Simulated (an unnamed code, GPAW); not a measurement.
**Accuracy in the optics of KVS3 (model structure)**

How far do the settings move the optical read-outs of KVS3 (model structure)? The cell was made here by substitution or stacking, whether or not such a phase is known. It was built so: All O replaced by S and Ta replaced by V in the Pm-3m structure of KTaO3. The cell is first relaxed with the unnamed code.

Calculated with GPAW 26.7.0; DFT, RPBE, plane-wave PAW (GPAW data sets), scalar-relativistic, RPA, optical limit.

### Step 1. The starting structure

It takes space group Pm-3m (No. 221, cubic). The conventional cell has a = 4.617 Å, b = 4.617 Å, c = 4.617 Å, α = 90.00°, β = 90.00°, γ = 90.00°. Nearest to V lie 6 S at 2.31 Å. Nearest to K lie 12 S at 3.26 Å. S has 2 V at 2.31 Å and 4 K at 3.26 Å nearest. All O replaced by S and Ta replaced by V in the Pm-3m structure of KTaO3. Farther neighbours and most contacts between anions are not listed.

Structure file:

```cif
data_structure
_symmetry_space_group_name_H-M 'P 1'
_symmetry_Int_Tables_number 1
_cell_length_a 4.6169
_cell_length_b 4.6169
_cell_length_c 4.6169
_cell_angle_alpha 90.000
_cell_angle_beta 90.000
_cell_angle_gamma 90.000
_cell_volume 98.41
loop_
_atom_site_label
_atom_site_type_symbol
_atom_site_fract_x
_atom_site_fract_y
_atom_site_fract_z
_atom_site_occupancy
V1 V 0.00000 0.00000 0.00000 1
K2 K 0.50000 0.50000 0.50000 1
S3 S 0.00000 0.00000 0.50000 1
S4 S 0.00000 0.50000 0.00000 1
S5 S 0.50000 0.00000 0.00000 1
```

### Step 2. Relaxation

Spectra hang on bond lengths, so the cell is first brought to its minimum.

This step: DFT, RPBE, plane-wave PAW, default files, scalar-relativistic, relaxation (unnamed code).

Contents of input.yaml:

```yaml
crystal:
  lattice:
    - [4.61692872, 0.0, 0.0]
    - [0.0, 4.61692872, 0.0]
    - [0.0, 0.0, 4.61692872]
  atoms:
    - { symbol: V, position: [0.0, 0.0, 0.0], spin: 2.0 }
    - { symbol: K, position: [0.5, 0.5, 0.5] }
    - { symbol: S, position: [0.0, 0.0, 0.5] }
    - { symbol: S, position: [0.0, 0.5, 0.0] }
    - { symbol: S, position: [0.5, 0.0, 0.0] }
magnetization:
  spin_polarized: true
kpoints:
  mp_grid: { grid: [5, 5, 5] }
scf:
  occupations: { method: fermi_dirac, width: 0.05 }
hamiltonian:
  xc: rpbe
output:
  forces: true
  stress: true
  write_density: true
  write_potential: true
  elf: true
  volumetric_format: npy
relax:
  f_tol: 0.02
  max_steps: 50
  cell: {}
```

Started as:

```console
$ dft run input.yaml --threads 1 --pin off --max-ram 4096MiB --backend cpu --events-out ev --progress --plain --runs-dir out
```

Numbers of over 12 decimals in the logs are rounded to 6 here.

Output:

```text
Engine: dft, aarch64-unknown-linux-gnu
Pseudopotentials: kind: paw
Pseudopotential: V, paw, valence charge 13, recommended cutoff 420 eV (normal), V.paw
Pseudopotential: K, paw, valence charge 9, recommended cutoff 420 eV (normal), K.paw
Pseudopotential: S, paw, valence charge 6, recommended cutoff 420 eV (normal), S.paw
Functional definition: RPBE
[...]
cell:  # Å, volume = 106.9561 Å³
    - [4.746810, 0, 0]
    - [0, 4.746810, 0]
    - [0, 0, 4.746810]
  atoms:
    - { symbol: V, position: [0, 0, 0] }
    - { symbol: K, position: [0.5, 0.5, 0.5] }
    - { symbol: S, position: [0, 0, 0.5] }
    - { symbol: S, position: [0, 0.5, 0] }
    - { symbol: S, position: [0.5, 0, 0] }
[key lines of the parts left out:]
SCF converged after 10 iterations
Magnetization: -0.1831 μB (19.9085 up, 20.0915 down)
Free energy (F): -7178.895324 eV
Fermi energy:    6.621380 eV
P = ⅓ Tr σ = 0.0053 GPa (0.053 kbar)
```

Elapsed: 20 s, on 1 thread of Arm Neoverse V2, shared host; peak memory 0.39 GiB.

Step by step:

| step | energy less that of the first step (eV) | largest force component (eV/Å) | pressure (GPa) | volume (Å³) |
| --- | --- | --- | --- | --- |
| 1 | 0.0000 | 0.0000 | 6.17 | 98.41 |
| 2 | -0.1401 | 0.0000 | 1.53 | 104.46 |
| 3 | -0.1513 | 0.0000 | 0.19 | 106.62 |
| 4 | -0.1514 | 0.0000 | 0.00 | 106.96 |
| 5* | -0.1525 | 0.0000 | 0.01 | 106.96 |

Relaxation steps marked * repeat the geometry before them on a plane-wave basis chosen anew for their cell, so energy and pressure can jump there.

The run keeps the 48 symmetry operations that it works with, so distortions that break them were not tested.

| conventional cell, symmetrised | before | after | change |
| --- | --- | --- | --- |
| a (Å) | 4.617 | 4.747 | +2.8 % |
| b (Å) | 4.617 | 4.747 | +2.8 % |
| c (Å) | 4.617 | 4.747 | +2.8 % |
| volume (Å³/atom) | 19.68 | 21.39 | +8.7 % |

Final coordinates:

```
V K S
1.0
     4.74681    0.00000    0.00000
     0.00000    4.74681    0.00000
     0.00000    0.00000    4.74681
V K S
1 1 3
Direct
  0.00000 0.00000 0.00000
  0.50000 0.50000 0.50000
  0.00000 0.00000 0.50000
  0.00000 0.50000 0.00000
  0.50000 0.00000 0.00000
```

The relaxation ends with a pressure of 0.01 GPa.

### Step 3. Ground state

The self-consistent density comes first; it also tells whether there is a gap, which decides the occupations and the need for a Drude term.

This step: DFT, RPBE, plane-wave PAW (GPAW data sets), scalar-relativistic, ground state (GPAW 26.7.0).

Contents of gs.py:

```python
from ase import Atoms
from ase.dft.bandgap import bandgap
from gpaw import GPAW, PW, FermiDirac

atoms = Atoms(['V', 'K', 'S', 'S', 'S'],
              cell=[[4.746809753500, 0.000000000000, 0.000000000000],
                    [0.000000000000, 4.746809753500, 0.000000000000],
                    [0.000000000000, 0.000000000000, 4.746809753500]],
              scaled_positions=[[1.000000000000, 0.000000000000, 1.000000000000],
                                [0.500000000000, 0.500000000000, 0.500000000000],
                                [1.000000000000, 0.000000000000, 0.500000000000],
                                [1.000000000000, 0.500000000000, 0.000000000000],
                                [0.500000000000, 0.000000000000, 0.000000000000]],
              pbc=[True, True, True])
atoms.set_initial_magnetic_moments([2.0, 0.0, 0.0, 0.0, 0.0])
atoms.calc = GPAW(mode=PW(500), xc='RPBE', kpts={'size': (5, 5, 5), 'gamma': True},
                  occupations=FermiDirac(0.05), maxiter=150, txt='gs.txt')
print('energy (eV)', atoms.get_potential_energy())
print('Fermi level (eV)', atoms.calc.get_fermi_level())
print('valence electrons', atoms.calc.get_number_of_electrons())
print('gap (eV)', bandgap(atoms.calc, output=None)[0])
print('direct gap (eV)', bandgap(atoms.calc, direct=True, output=None)[0])
print('moments', atoms.get_magnetic_moments().round(3).tolist())
atoms.calc.write('gs.gpw')
```

Started as:

```console
$ OMP_NUM_THREADS=1 python gs.py
```

Output:

```text
__  _  _
 | _ |_)|_||  |
 |__||  | ||/\| - 26.7.0

Versions:
  Python: 3.12.14
  ASE:    3.29.0
  Numpy:  2.5.5
  Scipy:  1.18.1
  Libxc:  7.0.0

Input parameters:
  mode=PW(ecut=500.0),
  kpts=MonkhorstPack(size=(5, 5, 5), gamma=True),
  maxiter=150,
  occupations=Occupations(name='fermi-dirac', width=0.05, fixmagmom=False),
  xc=XC(name='RPBE')

Diagonalizing LCAO Hamiltonian
Converting LCAO to pw mode
[...]
|         16 |         3.762 |     1.000 |         3.575 |     1.000 |
[...]
|         28 |        11.101 |     0.000 |        11.144 |     0.000 |
|         29 |        11.458 |     0.000 |        11.458 |     0.000 |

No gap
No difference between direct/indirect transitions

--- standard output ---
energy (eV) -23.852952
Fermi level (eV) 4.828188
valence electrons 40.0
gap (eV) 0.0
direct gap (eV) 0.0
moments [0.419, -0.001, -0.129, -0.129, -0.129]
[key lines of the parts left out:]
Converged in 15 steps
Free energy:     -23.871284
dipole moment: (-42.005801, -42.005801, -42.005801)  # |e|*Ang
```

Read-outs, printed or worked out from the files:

| Property | Result |
| --- | --- |
| energy | -23.85 eV |
| Fermi energy | 4.828 eV |
| electrons | 40 |
| site moments | 0.419, -0.001, -0.129, -0.129, -0.129 μB |

There are states at the Fermi level within the smearing, so the occupations stay smeared and the carriers get a Drude term.

### Step 4. Bands for the response

At the fixed density, many empty bands are solved on the mesh of the response, since the spectrum sums over them.

This step: DFT, RPBE, plane-wave PAW (GPAW data sets), scalar-relativistic, bands at fixed density (GPAW 26.7.0).

Contents of nscf.py:

```python
from ase.dft.bandgap import bandgap
from gpaw import GPAW, FermiDirac

calc = GPAW('gs.gpw').fixed_density(kpts={'size': (8, 8, 8), 'gamma': True}, nbands=62, convergence={'bands': 56},
                                    occupations=FermiDirac(0.05), txt='nscf.txt')
print('gap (eV)', bandgap(calc, output=None)[0])
print('direct gap (eV)', bandgap(calc, direct=True, output=None)[0])
print('top band over the Fermi level (eV)', min(calc.get_eigenvalues(kpt=k)[55] for k in range(len(calc.get_ibz_k_points()))) - calc.get_fermi_level())
calc.write('full.gpw', mode='all')
```

Started as:

```console
$ OMP_NUM_THREADS=1 python nscf.py
```

Output:

```text
Diagonalizing LCAO Hamiltonian
Converting LCAO to pw mode
convergence criteria:
- Maximum integral of absolute [eigenst]ate change: 4e-08 eV^2 / valence electron
maximum number of iterations: 150

SCF iterations
|iter     |      energy | eigst |  dens |  magmom |
|iter:   1||             | +3.31 |       |  -0.1806|
|iter:   2||             | +2.19 |       |  -0.1806|
|iter:   3||             | +1.29 |       |  -0.1806|
[...]
|iter:  12||             | -6.21 |       |  -0.1806|
|iter:  13||             | -6.81 |       |  -0.1806|
|iter:  14||             | -7.40c|       |  -0.1806|
SCF steps: 14
  __  _  _
 | _ |_)|_||  |
 |__||  | ||/\| - 26.7.0

Versions:
  Python: 3.12.14
  ASE:    3.29.0
  Numpy:  2.5.5
  Scipy:  1.18.1
  Libxc:  7.0.0

Input parameters:
  mode=PW(ecut=500.0),
  convergence={'bands': 56},
  gpts=array([25, 25, 25]),
  kpts=MonkhorstPack(size=(8, 8, 8), gamma=True),
  maxiter=150,
  nbands=62,
  occupations=Occupations(name='fermi-dirac', width=0.05, fixmagmom=False),
  parallel={},
  xc=XC(name='RPBE')

--- standard output ---
gap (eV) 0.0
direct gap (eV) 0.0
top band over the Fermi level (eV) 19.798155
```

### Step 5. Dielectric function, RPA

Transitions between filled and empty bands, summed over the zone, give the optical response, so mesh, band count and broadening shape it.

The induced potential is part of this response.

This step: DFT, RPBE, plane-wave PAW (GPAW data sets), scalar-relativistic, RPA, optical limit (GPAW 26.7.0).

Contents of df.py:

```python
from gpaw.response.df import DielectricFunction

df = DielectricFunction('full.gpw', frequencies={'type': 'nonlinear', 'domega0': 0.03, 'omega2': 8},
                        ecut=50,
                        eta=0.05,
                        nbands=56,
                        rate=0.05,
                        txt='df.txt')
for direction in ['x']:
    df.get_dielectric_function(xc='RPA', direction=direction, filename=f'df_{direction}.csv')
```

Started as:

```console
$ OMP_NUM_THREADS=1 python df.py
```

Output:

```text
Using integrator: PointIntegrator
NonLinearFrequencyDescriptor(from 0.000 to 88.070 eV, 529 points)
Nonperiodic BCs:  [False False False]
Using integrator: PointIntegrator
NonLinearFrequencyDescriptor(from 0.000 to 88.070 eV, 529 points)
Nonperiodic BCs:  [False False False]
Using integrator: PointIntegrator

Calculating chi0 body with:
    Ground state adapter containing:
    Number of spins: 2
    Number of kpoints: 512
    Number of irreducible kpoints: 35
    Number of completely occupied states: 17
    Number of partially occupied states: 25

[...]
Integral kind: spectral function wings

Calculating drude chi0 with:
    Number of frequency points:529
    Plasma frequency decay rate: 0.05 eV

    Ground state adapter containing:
    Number of spins: 2
    Number of kpoints: 512
    Number of irreducible kpoints: 35
    Number of completely occupied states: 17
    Number of partially occupied states: 25

Symmetries of q_c:
    Direct symmetries (Uq -> q): 48
    Indirect symmetries (TUq -> q): 0
In total 48 allowed symmetries.

35 groups of equivalent kpoints. 93.1640625% reduction.

Integral kind: intraband
Plasma frequency:
[[3.43-0.j 0.  +0.j 0.  +0.j]
 [0.  +0.j 3.43-0.j 0.  +0.j]
 [0.  +0.j 0.  +0.j 3.43-0.j]]
```

The Im ε, E ∥ x has structure finer than the step of the table below, so its rows give means over 0.5 eV, whole bins alone (the curve runs from 0.305 to 15.0 eV). Peaks (eV: height): 0.75: 40.0.

Sum at mesh points, not converged in k. The Im ε, E ∥ x by photon energy; means over each step:

| photon energy (eV) | Im ε, E ∥ x |
| --- | --- |
| 1.0 | 26.2 |
| 1.5 | 12.8 |
| 2.0 | 6.26 |
| 2.5 | 4.15 |
| 3.0 | 3.14 |
| 3.5 | 2.39 |
| 4.0 | 4.65 |
| 4.5 | 4.19 |
| 5.0 | 2.68 |
| 5.5 | 1.44 |
| 6.0 | 1.67 |
| 6.5 | 1.58 |
| 7.0 | 2.27 |
| 7.5 | 2.95 |
| 8.0 | 3.11 |
| 8.5 | 2.35 |
| 9.0 | 2.48 |
| 9.5 | 2.41 |
| 10.0 | 2.48 |
| 10.5 | 2.43 |
| 11.0 | 2.39 |
| 11.5 | 2.13 |
| 12.0 | 1.69 |
| 12.5 | 1.59 |
| 13.0 | 1.45 |
| 13.5 | 1.23 |
| 14.0 | 1.24 |
| 14.5 | 1.04 |

### Step 6. Tetrahedron sum

Another way to do the sum over the zone.

Changes to df.py since step 5:

```diff
@@ -6,2 +6,3 @@
                         nbands=56,
+                        integrationmode='tetrahedron integration',
                         rate=0.05,
```

Started as:

```console
$ OMP_NUM_THREADS=1 python df.py
```

Output:

```text
Using integrator: TetrahedronIntegrator
NonLinearFrequencyDescriptor(from 0.000 to 88.070 eV, 529 points)
Nonperiodic BCs:  [False False False]
Using integrator: TetrahedronIntegrator
NonLinearFrequencyDescriptor(from 0.000 to 88.070 eV, 529 points)
Nonperiodic BCs:  [False False False]
Using integrator: TetrahedronIntegrator

Calculating chi0 body with:
    Ground state adapter containing:
    Number of spins: 2
    Number of kpoints: 512
    Number of irreducible kpoints: 35
    Number of completely occupied states: 17
    Number of partially occupied states: 25

[...]
In total 48 allowed symmetries.

35 groups of equivalent kpoints. 93.1640625% reduction.

Calculating drude chi0 with:
    Number of frequency points:529
    Plasma frequency decay rate: 0.05 eV

    Ground state adapter containing:
    Number of spins: 2
    Number of kpoints: 512
    Number of irreducible kpoints: 35
    Number of completely occupied states: 17
    Number of partially occupied states: 25

Symmetries of q_c:
    Direct symmetries (Uq -> q): 48
    Indirect symmetries (TUq -> q): 0
In total 48 allowed symmetries.

35 groups of equivalent kpoints. 93.1640625% reduction.

Plasma frequency:
[[3.04+0.j 0.  +0.j 0.  +0.j]
 [0.  -0.j 3.04+0.j 0.  +0.j]
 [0.  +0.j 0.  +0.j 3.04+0.j]]
```

The tetrahedron sum gives smoother curves; where it departs from the point sum, at least one of the two isn't converged on this mesh.

The Im ε has structure finer than the step of the table below, so its rows give means over 0.5 eV, whole bins alone (the curve runs from 0.305 to 15.0 eV). Peaks (eV: height): base run 0.75: 40.0.

The runs together. The Im ε by photon energy; means over each step:

| photon energy (eV) | base run | tetrahedron sum |
| --- | --- | --- |
| 1.0 | 26.2 | 31.9 |
| 1.5 | 12.8 | 16.2 |
| 2.0 | 6.26 | 7.11 |
| 2.5 | 4.15 | 3.89 |
| 3.0 | 3.14 | 3.37 |
| 3.5 | 2.39 | 2.68 |
| 4.0 | 4.65 | 4.34 |
| 4.5 | 4.19 | 4.52 |
| 5.0 | 2.68 | 2.35 |
| 5.5 | 1.44 | 1.79 |
| 6.0 | 1.67 | 1.61 |
| 6.5 | 1.58 | 1.61 |
| 7.0 | 2.27 | 2.29 |
| 7.5 | 2.95 | 3.24 |
| 8.0 | 3.11 | 2.93 |
| 8.5 | 2.35 | 2.54 |
| 9.0 | 2.48 | 2.44 |
| 9.5 | 2.41 | 2.55 |
| 10.0 | 2.48 | 2.51 |
| 10.5 | 2.43 | 2.44 |
| 11.0 | 2.39 | 2.37 |
| 11.5 | 2.13 | 2.14 |
| 12.0 | 1.69 | 1.70 |
| 12.5 | 1.59 | 1.54 |
| 13.0 | 1.45 | 1.50 |
| 13.5 | 1.23 | 1.28 |
| 14.0 | 1.24 | 1.19 |
| 14.5 | 1.04 | 1.06 |

### Step 7. Fewer bands

Transitions reach only as high as the empty bands summed, and the bands left out also lower the static response.

Changes to df.py since step 6:

```diff
@@ -5,4 +5,3 @@
                         eta=0.05,
-                        nbands=56,
-                        integrationmode='tetrahedron integration',
+                        nbands=32,
                         rate=0.05,
```

Started as:

```console
$ OMP_NUM_THREADS=1 python df.py
```

Output:

```text
Using integrator: PointIntegrator
NonLinearFrequencyDescriptor(from 0.000 to 75.033 eV, 513 points)
Nonperiodic BCs:  [False False False]
Using integrator: PointIntegrator
NonLinearFrequencyDescriptor(from 0.000 to 75.033 eV, 513 points)
Nonperiodic BCs:  [False False False]
Using integrator: PointIntegrator

Calculating chi0 body with:
    Ground state adapter containing:
    Number of spins: 2
    Number of kpoints: 512
    Number of irreducible kpoints: 35
    Number of completely occupied states: 17
    Number of partially occupied states: 25

[...]
Integral kind: spectral function wings

Calculating drude chi0 with:
    Number of frequency points:513
    Plasma frequency decay rate: 0.05 eV

    Ground state adapter containing:
    Number of spins: 2
    Number of kpoints: 512
    Number of irreducible kpoints: 35
    Number of completely occupied states: 17
    Number of partially occupied states: 25

Symmetries of q_c:
    Direct symmetries (Uq -> q): 48
    Indirect symmetries (TUq -> q): 0
In total 48 allowed symmetries.

35 groups of equivalent kpoints. 93.1640625% reduction.

Integral kind: intraband
Plasma frequency:
[[3.43-0.j 0.  +0.j 0.  +0.j]
 [0.  +0.j 3.43-0.j 0.  +0.j]
 [0.  +0.j 0.  +0.j 3.43-0.j]]
```

This step gave:

```
centre of weight of the strongest loss peak in the window : 5.628 eV
```

The runs together. The Im ε by photon energy; read off at these points:

| photon energy (eV) | base run | fewer bands |
| --- | --- | --- |
| 0.50 | 34.3 | 34.2 |
| 0.75 | 39.6 | 39.7 |
| 1.00 | 25.8 | 25.5 |
| 1.08 | 27.7 | 27.6 |
| 1.50 | 12.8 | 12.8 |
| 2.00 | 7.41 | 7.41 |
| 2.50 | 3.65 | 3.55 |
| 3.00 | 3.03 | 2.93 |
| 3.50 | 1.79 | 1.74 |
| 4.00 | 4.95 | 4.81 |
| 4.29 | 6.23 | 6.17 |
| 4.50 | 3.90 | 3.94 |
| 5.00 | 2.95 | 3.05 |
| 5.50 | 1.35 | 1.38 |
| 6.00 | 1.63 | 1.70 |
| 6.50 | 1.29 | 1.31 |
| 7.00 | 2.04 | 2.09 |
| 7.50 | 2.71 | 2.82 |
| 8.00 | 3.14 | - |
| 8.50 | 2.16 | - |
| 9.00 | 2.46 | - |
| 9.50 | 2.31 | - |
| 10.00 | 2.60 | - |
| 10.50 | 2.37 | - |
| 11.00 | 2.35 | - |
| 11.50 | 2.29 | - |
| 12.00 | 1.63 | - |
| 12.50 | 1.59 | - |
| 13.00 | 1.43 | - |
| 13.50 | 1.17 | - |
| 14.00 | 1.26 | - |
| 14.50 | 0.966 | - |

The Im ε (base run) has a distinct peak at 0.748 eV. 

### Step 8. Local-field cutoff, 130 eV

The size of the dielectric matrix is changed.

Changes to df.py since step 7:

```diff
@@ -3,5 +3,5 @@
 df = DielectricFunction('full.gpw', frequencies={'type': 'nonlinear', 'domega0': 0.03, 'omega2': 8},
-                        ecut=50,
+                        ecut=130,
                         eta=0.05,
-                        nbands=32,
+                        nbands=56,
                         rate=0.05,
```

Started as:

```console
$ OMP_NUM_THREADS=1 python df.py
```

Output:

```text
Using integrator: PointIntegrator
NonLinearFrequencyDescriptor(from 0.000 to 88.070 eV, 529 points)
Nonperiodic BCs:  [False False False]
Using integrator: PointIntegrator
NonLinearFrequencyDescriptor(from 0.000 to 88.070 eV, 529 points)
Nonperiodic BCs:  [False False False]
Using integrator: PointIntegrator

Calculating chi0 body with:
    Ground state adapter containing:
    Number of spins: 2
    Number of kpoints: 512
    Number of irreducible kpoints: 35
    Number of completely occupied states: 17
    Number of partially occupied states: 25

[...]
Integral kind: spectral function wings

Calculating drude chi0 with:
    Number of frequency points:529
    Plasma frequency decay rate: 0.05 eV

    Ground state adapter containing:
    Number of spins: 2
    Number of kpoints: 512
    Number of irreducible kpoints: 35
    Number of completely occupied states: 17
    Number of partially occupied states: 25

Symmetries of q_c:
    Direct symmetries (Uq -> q): 48
    Indirect symmetries (TUq -> q): 0
In total 48 allowed symmetries.

35 groups of equivalent kpoints. 93.1640625% reduction.

Integral kind: intraband
Plasma frequency:
[[3.43-0.j 0.  +0.j 0.  +0.j]
 [0.  +0.j 3.43-0.j 0.  +0.j]
 [0.  +0.j 0.  +0.j 3.43-0.j]]
```

(Part 1 of 2 ends here.)

[Machine, clock and banner lines and Python warnings are left out of the logs.]

[Logs are printed without paths, hosts, clocks, repeated set-up lines and the standing remarks that a program may print on its own settings, such as how far it seeks lower states.]

[Hosts, paths, dates, database ids (printed as entryN), source tags and the programs' standing remarks are cut or masked in the printed files.]
